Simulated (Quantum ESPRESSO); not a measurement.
# YCoC: which magnetic order is lowest

A self-consistent run ends on one state, which hangs on the start. Several orders of YCoC are started in Quantum ESPRESSO and their energies compared.

Main program and level: Quantum ESPRESSO 7.5; PBE; plane waves with GBRV 1.5 PBE potentials, no spin-orbit coupling.

## 1. Set-up

The structure is tetragonal, space group P4_2/mmc (No. 131). Conventional cell: a = 3.627 Å, b = 3.627 Å, c = 6.915 Å, α = 90.00°, β = 90.00°, γ = 90.00°. Nearest to Y lie 4 C at 2.51 Å. Co has 2 C at 1.81 Å nearest. C has 2 Co at 1.81 Å and 4 Y at 2.51 Å nearest. Farther neighbours are not listed.

The cell comes from Materials Project 2023-11-01, a database of computed structures, and need not be the stable phase.

## 2. Run 1 (ferro ++)

The signs are those of the starting moments on the seeded atoms, the atoms that are given a moment.

ASE passes magmoms on as starting_magnetization. pw.x reads values of 1 or more as Bohr magnetons; where all are smaller, it reads them as fractions of the valence charge.

pw.py

```python
from ase import Atoms
from ase.calculators.espresso import Espresso, EspressoProfile

atoms = Atoms(['Y', 'Y', 'Co', 'Co', 'C', 'C'],
    cell=[[3.627138, 0.0, 0.0],
         [0.0, 3.627138, 0.0],
         [0.0, 0.0, 6.91468143]],
    scaled_positions=[[0.0, 0.0, 0.75],
         [0.0, 0.0, 0.25],
         [0.5, 0.5, 0.0],
         [0.5, 0.5, 0.5],
         [0.5, 0.0, 0.5],
         [0.0, 0.5, 0.0]],
    pbc=True,
    magmoms=[0.0, 0.0, 2.0, 2.0, 0.0, 0.0])
input_data = {
    'control': {'calculation': 'scf', 'prefix': 'pwscf', 'outdir': './tmp', 'disk_io': 'nowf'},
    'system': {'ecutwfc': 40.0, 'ecutrho': 280.0, 'nbnd': 45, 'occupations': 'smearing', 'smearing': 'fd', 'degauss': 0.00734986, 'nspin': 2},
    'electrons': {'conv_thr': 1.2e-08, 'electron_maxstep': 150, 'mixing_beta': 0.3, 'diagonalization': 'cg'},
}
atoms.calc = Espresso(
    profile=EspressoProfile(command='mpirun -n 2 pw.x -nk 2', pseudo_dir='pseudo'),
    pseudopotentials={'C': 'c_pbe_v1.2.uspp.F.UPF', 'Y': 'y_pbe_v1.4.uspp.F.UPF', 'Co': 'co_pbe_v1.2.uspp.F.UPF'},
    input_data=input_data,
    kpts=(8, 8, 4),
    koffset=(0, 0, 0))
atoms.get_potential_energy()
energy = atoms.calc.results['free_energy']
print(f'free energy: {energy:.6f} eV')
print('site moments (muB):', atoms.get_magnetic_moments().round(3))
```

espresso.pwi

```
&CONTROL
   calculation      = 'scf'
   outdir           = './tmp'
   prefix           = 'pwscf'
   disk_io          = 'nowf'
   pseudo_dir       = 'pseudo'
/
&SYSTEM
   nbnd             = 45
   ecutwfc          = 40.0
   ecutrho          = 280.0
   occupations      = 'smearing'
   degauss          = 0.00734986
   smearing         = 'fd'
   nspin            = 2
   starting_magnetization(1) = 0.0
   starting_magnetization(2) = 2.0
   starting_magnetization(3) = 0.0
   ntyp             = 3
   nat              = 6
   ibrav            = 0
/
&ELECTRONS
   electron_maxstep = 150
   conv_thr         = 1.2e-08
   mixing_beta      = 0.3
   diagonalization  = 'cg'
/
&IONS
/
&CELL
/
&FCP
/
&RISM
/
ATOMIC_SPECIES
Y  88.90584 y_pbe_v1.4.uspp.F.UPF
Co  58.933194 co_pbe_v1.2.uspp.F.UPF
C  12.011 c_pbe_v1.2.uspp.F.UPF

K_POINTS automatic
8 8 4  0 0 0

CELL_PARAMETERS angstrom
3.62713800000000 0.00000000000000 0.00000000000000
0.00000000000000 3.62713800000000 0.00000000000000
0.00000000000000 0.00000000000000 6.91468143000000

ATOMIC_POSITIONS angstrom
Y  0.0000000000 0.0000000000 5.1860110725  
Y  0.0000000000 0.0000000000 1.7286703575  
Co  1.8135690000 1.8135690000 0.0000000000  
Co  1.8135690000 1.8135690000 3.4573407150  
C  1.8135690000 0.0000000000 3.4573407150  
C  0.0000000000 1.8135690000 0.0000000000
```

The run is started by

```sh
OMP_NUM_THREADS=1 python3 pw.py > pw.log
```

The program printed:

```text
free energy: -10962.617533 eV
site moments (muB): [-0.009 -0.009  0.334  0.334 -0.003 -0.003]

--- espresso.pwo ---
Program PWSCF v.7.5 starts

Warning: card &CELL ignored
Warning: card &FCP ignored
Warning: card &RISM ignored

     Message from routine setup:
     using ibrav=0 with symmetry is DISCOURAGED, use correct ibrav instead

     K-points division:     npool     =       2
     Subspace diagonalization in iterative solution of the eigenvalue problem:

     G-vector sticks info
     --------------------
     sticks:   dense  smooth     PW     G-vecs:    dense   smooth      PW
     Sum        1049     593    185                48629    20965    3581

     Using Slab Decomposition

     bravais-lattice index     =            0
     lattice parameter (alat)  =       6.8543  a.u.
     unit-cell volume          =     613.8990 (a.u.)^3
     number of atoms/cell      =            6
     number of atomic types    =            3
     number of electrons       =        64.00
     number of Kohn-Sham states=           45
     kinetic-energy cutoff     =      40.0000  Ry
     charge density cutoff     =     280.0000  Ry
     scf convergence threshold =      1.2E-08
     mixing beta               =       0.3000
     number of iterations used =            8  plain     mixing
     Exchange-correlation= SLA  PW   PBE  PBE
                           (   1   4   3   4   0   0   0)

     celldm(1)=   6.854297  celldm(2)=   0.000000  celldm(3)=   0.000000
     celldm(4)=   0.000000  celldm(5)=   0.000000  celldm(6)=   0.000000

     crystal axes: (cart. coord. in units of alat)
               a(1) = (   1.000000   0.000000   0.000000 )
               a(2) = (   0.000000   1.000000   0.000000 )
               a(3) = (   0.000000   0.000000   1.906374 )

     reciprocal axes: (cart. coord. in units 2 pi/alat)
               b(1) = (  1.000000  0.000000  0.000000 )
               b(2) = (  0.000000  1.000000  0.000000 )
               b(3) = (  0.000000  0.000000  0.524556 )

     PseudoPot. # 1 for Y  read from file:
     y_pbe_v1.4.uspp.F.UPF
     Pseudo is Ultrasoft + core correction, Zval = 11.0
     Generated by new atomic code, or converted to UPF format
     Using radial grid of  885 points,  6 beta functions with:
                l(1) =   0
                l(2) =   0
                l(3) =   1
                l(4) =   1
                l(5) =   2
                l(6) =   2
     Q(r) pseudized with  8 coefficients,  rinner =    1.200   1.200   1.200
                                                       1.200   1.200

     PseudoPot. # 2 for Co read from file:
     co_pbe_v1.2.uspp.F.UPF
     Pseudo is Ultrasoft + core correction, Zval = 17.0
     Generated by new atomic code, or converted to UPF format
     Using radial grid of  863 points,  6 beta functions with:
                l(1) =   0
                l(2) =   0
                l(3) =   1
                l(4) =   1
                l(5) =   2
                l(6) =   2
     Q(r) pseudized with  8 coefficients,  rinner =    1.200   1.200   1.200
                                                       1.200   1.200

     PseudoPot. # 3 for C  read from file:
     c_pbe_v1.2.uspp.F.UPF
     Pseudo is Ultrasoft + core correction, Zval =  4.0
     Generated by new atomic code, or converted to UPF format
     Using radial grid of  721 points,  4 beta functions with:
                l(1) =   0
                l(2) =   0
                l(3) =   1
                l(4) =   1
     Q(r) pseudized with  8 coefficients,  rinner =    1.100   1.100   1.100

     atomic species   valence    mass     pseudopotential
     Y                11.00    88.90584     Y ( 1.00)
     Co               17.00    58.93319     Co( 1.00)
     C                 4.00    12.01100     C ( 1.00)

     Starting magnetic structure
     atomic species   magnetization
     Y               0.000
     Co              0.118
     C               0.000

     16 Sym. Ops., with inversion, found ( 8 have fractional translation)

   Cartesian axes

     site n.     atom                  positions (alat units)
         1        Y      tau(   1) = (   0.0000000   0.0000000   1.4297805  )
         2        Y      tau(   2) = (   0.0000000   0.0000000   0.4765935  )
         3        Co     tau(   3) = (   0.5000000   0.5000000   0.0000000  )
         4        Co     tau(   4) = (   0.5000000   0.5000000   0.9531870  )
         5        C      tau(   5) = (   0.5000000   0.0000000   0.9531870  )
         6        C      tau(   6) = (   0.0000000   0.5000000   0.0000000  )

     number of k points=    45  Fermi-Dirac smearing, width (Ry)=  0.0073
                       cart. coord. in units 2pi/alat
        k(    1) = (   0.0000000   0.0000000   0.0000000), wk =   0.0039062
        k(    2) = (   0.0000000   0.0000000   0.1311390), wk =   0.0078125
        k(    3) = (   0.0000000   0.0000000  -0.2622780), wk =   0.0039062
        k(    4) = (   0.0000000   0.1250000   0.0000000), wk =   0.0156250
        k(    5) = (   0.0000000   0.1250000   0.1311390), wk =   0.0312500
        [... 40 further k-points ...]

     Dense  grid:    48629 G-vectors     FFT dimensions: (  40,  40,  72)

     Smooth grid:    20965 G-vectors     FFT dimensions: (  27,  27,  54)

     Check: negative core charge=   -0.000020
     Generating pointlists ...
     new r_m :   0.2849 (alat units)  1.9530 (a.u.) for type    1
     new r_m :   0.2063 (alat units)  1.4137 (a.u.) for type    2
     new r_m :   0.2063 (alat units)  1.4137 (a.u.) for type    3

     Initial potential from superposition of free atoms

     starting charge      61.9910, renormalised to      64.0000
     Starting wfcs are   60 randomized atomic wfcs

     Self-consistent Calculation

     iteration #  1     ecut=    40.00 Ry     beta= 0.30
     CG style diagonalization
     ethr =  1.00E-02,  avg # of iterations =  2.5

     total energy              =    -793.58284342 Ry
     estimated scf accuracy    <      30.88793205 Ry

     total magnetization       =     2.69 Bohr mag/cell
     absolute magnetization    =     3.50 Bohr mag/cell

     iteration #  2     ecut=    40.00 Ry     beta= 0.30
     CG style diagonalization
     ethr =  1.00E-02,  avg # of iterations =  4.0

     total energy              =    -804.88221583 Ry
     estimated scf accuracy    <      37.31810192 Ry

     total magnetization       =     0.16 Bohr mag/cell
     absolute magnetization    =     0.27 Bohr mag/cell

     iteration #  3     ecut=    40.00 Ry     beta= 0.30
     CG style diagonalization
     ethr =  1.00E-02,  avg # of iterations =  3.4

     total energy              =    -805.97375238 Ry
     estimated scf accuracy    <       6.85720509 Ry

     total magnetization       =     0.33 Bohr mag/cell
     absolute magnetization    =     0.66 Bohr mag/cell

     [... further iterations left out ...]

     iteration # 19     ecut=    40.00 Ry     beta= 0.30
     CG style diagonalization
     ethr =  4.22E-09,  avg # of iterations =  3.6

     total energy              =    -805.73759731 Ry
     estimated scf accuracy    <       0.00000220 Ry

     total magnetization       =     0.65 Bohr mag/cell
     absolute magnetization    =     0.88 Bohr mag/cell

     iteration # 20     ecut=    40.00 Ry     beta= 0.30
     CG style diagonalization
     ethr =  3.43E-09,  avg # of iterations =  3.1

     total energy              =    -805.73759761 Ry
     estimated scf accuracy    <       0.00000012 Ry

     total magnetization       =     0.65 Bohr mag/cell
     absolute magnetization    =     0.87 Bohr mag/cell

     iteration # 21     ecut=    40.00 Ry     beta= 0.30
     CG style diagonalization
     ethr =  1.88E-10,  avg # of iterations =  3.9

     total energy              =    -805.73759771 Ry
     estimated scf accuracy    <       0.00000010 Ry

     total magnetization       =     0.64 Bohr mag/cell
     absolute magnetization    =     0.87 Bohr mag/cell

     iteration # 22     ecut=    40.00 Ry     beta= 0.30
     CG style diagonalization
     ethr =  1.61E-10,  avg # of iterations =  3.2

     Magnetic moment per site  (integrated on atomic sphere of radius R)
     atom   1 (R=0.285)  charge=  7.8902  magn= -0.0093
     atom   2 (R=0.285)  charge=  7.8902  magn= -0.0093
     atom   3 (R=0.206)  charge= 13.8602  magn=  0.3340
     atom   4 (R=0.206)  charge= 13.8602  magn=  0.3340
     atom   5 (R=0.206)  charge=  2.5841  magn= -0.0028
     atom   6 (R=0.206)  charge=  2.5841  magn= -0.0028

     End of self-consistent calculation

     [... lines left out ...]
     the Fermi energy is    12.4064 ev

!    total energy              =    -805.73759773 Ry
     estimated scf accuracy    <          3.2E-09 Ry
     smearing contrib. (-TS)   =      -0.00991054 Ry
     internal energy E=F+TS    =    -805.72768719 Ry

     The total energy is F=E-TS. E is the sum of the following terms:
     one-electron contribution =    -479.66582939 Ry
     hartree contribution      =     269.01432888 Ry
     xc contribution           =    -127.23403398 Ry
     ewald contribution        =    -467.84215272 Ry

     total magnetization       =     0.64 Bohr mag/cell
     absolute magnetization    =     0.87 Bohr mag/cell

     convergence has been achieved in  22 iterations

=------------------------------------------------------------------------------=
   JOB DONE.
=------------------------------------------------------------------------------=
```

Run time: 4.7 min. Hardware: 2 MPI ranks of Arm Neoverse V2, shared host; peak memory 0.58 GiB; 9.4 min of CPU time.

Spin moment in the atom's sphere by atom:

```csv
atom,spin moment in the atom's sphere (μB)
Y1,-0.009
Y2,-0.009
Co3,0.334
Co4,0.334
C5,-0.003
C6,-0.003
```

This step gave:

```yaml
smearing_term_ts: 0.1348 eV
magnetization: 0.644 μB
absolute_magnetization: 0.871 μB
final_state: ferromagnetic
```

(Continued in part 2 of 2.)

[Logs and program files are shortened in this print: banners, set-up blocks, solver, clock and traceback lines can be left out without a mark of their own.]

[Logs are printed without paths, hosts, clocks, repeated set-up lines and the standing remarks that a program may print on its own settings, such as how far it seeks lower states.]

[Hosts, paths, dates, database ids (printed as entryN), source tags and the programs' standing remarks are cut or masked in the printed files.]

[Where a cell is said to come from a database of computed structures, the database is the Materials Project.]
